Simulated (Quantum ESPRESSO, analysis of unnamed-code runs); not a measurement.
# Calculated records

### A hop of O in HfO2 (P2_1/c), charge 0 (Quantum ESPRESSO)

The cell holds 47 atoms: 16 Hf and 31 O. Cell: a = 9.411 Å, b = 8.427 Å, c = 9.411 Å, α = 110.9°, β = 113.5°, γ = 108.4°. It derives from HfO2 (space group P2_1/c). Nearest the centre at fractional (0.641, 0.628, 0.701): O31 at 1.24 Å, Hf8 at 1.70 Å, Hf10 at 1.73 Å, O22 at 2.52 Å, O20 at 2.61 Å, Hf3 at 2.68 Å, O38 at 2.74 Å, O24 at 2.77 Å.

```yaml
method: Quantum ESPRESSO plane-wave DFT, PBEsol, GBRV 1.5 PBEsol potentials; relaxation of all atoms of a defect supercell (and 1 further level or step)
program: Quantum ESPRESSO 7.5
settings_of_one_run: cutoff 489.805 eV, 193 bands, potential files O: o_pbesol_v1.2.uspp.F.UPF, Hf: hf_pbesol_v1.uspp.F.UPF, valence O: 6.0, Hf: 12.0 e, potential kinds O: us, Hf: us, k points zone centre
cost: 3 runs, 33 min in all on 4 MPI ranks of Arm Neoverse V1, shared host (the runs of this entry)
notes: The program’s warnings: negative rho. Keep in mind: sampling at the zone centre alone can move energies of charged and open-shell states by tenths of an eV or more in cells of this size; periodic copies of the defect are only 8.4 Å apart; spin–orbit coupling, which can matter with heavy atoms, is left out. The cutoff of 36 Ry is under the 40 Ry advised for these potentials.
barrier_forward: 2.20 eV
barrier_backward: 2.30 eV
end_less_start: -0.10 eV
hop_length: 2.44 Å
band_iterations_as_the_log_counts_them: 11
```

The top of the band lies 2.20 eV above the start and 2.30 eV above the end. With an assumed prefactor of 1e13 per second it gives one hop a second along this one path at about 850 K; whether such hops link up through the crystal wasn't checked.

[Logs are printed without paths, hosts, clocks, repeated set-up lines and the standing remarks that a program may print on its own settings, such as how far it seeks lower states.]

[Hosts, paths, dates, database ids (printed as entryN), source tags and the programs' standing remarks are cut or masked in the printed files.]
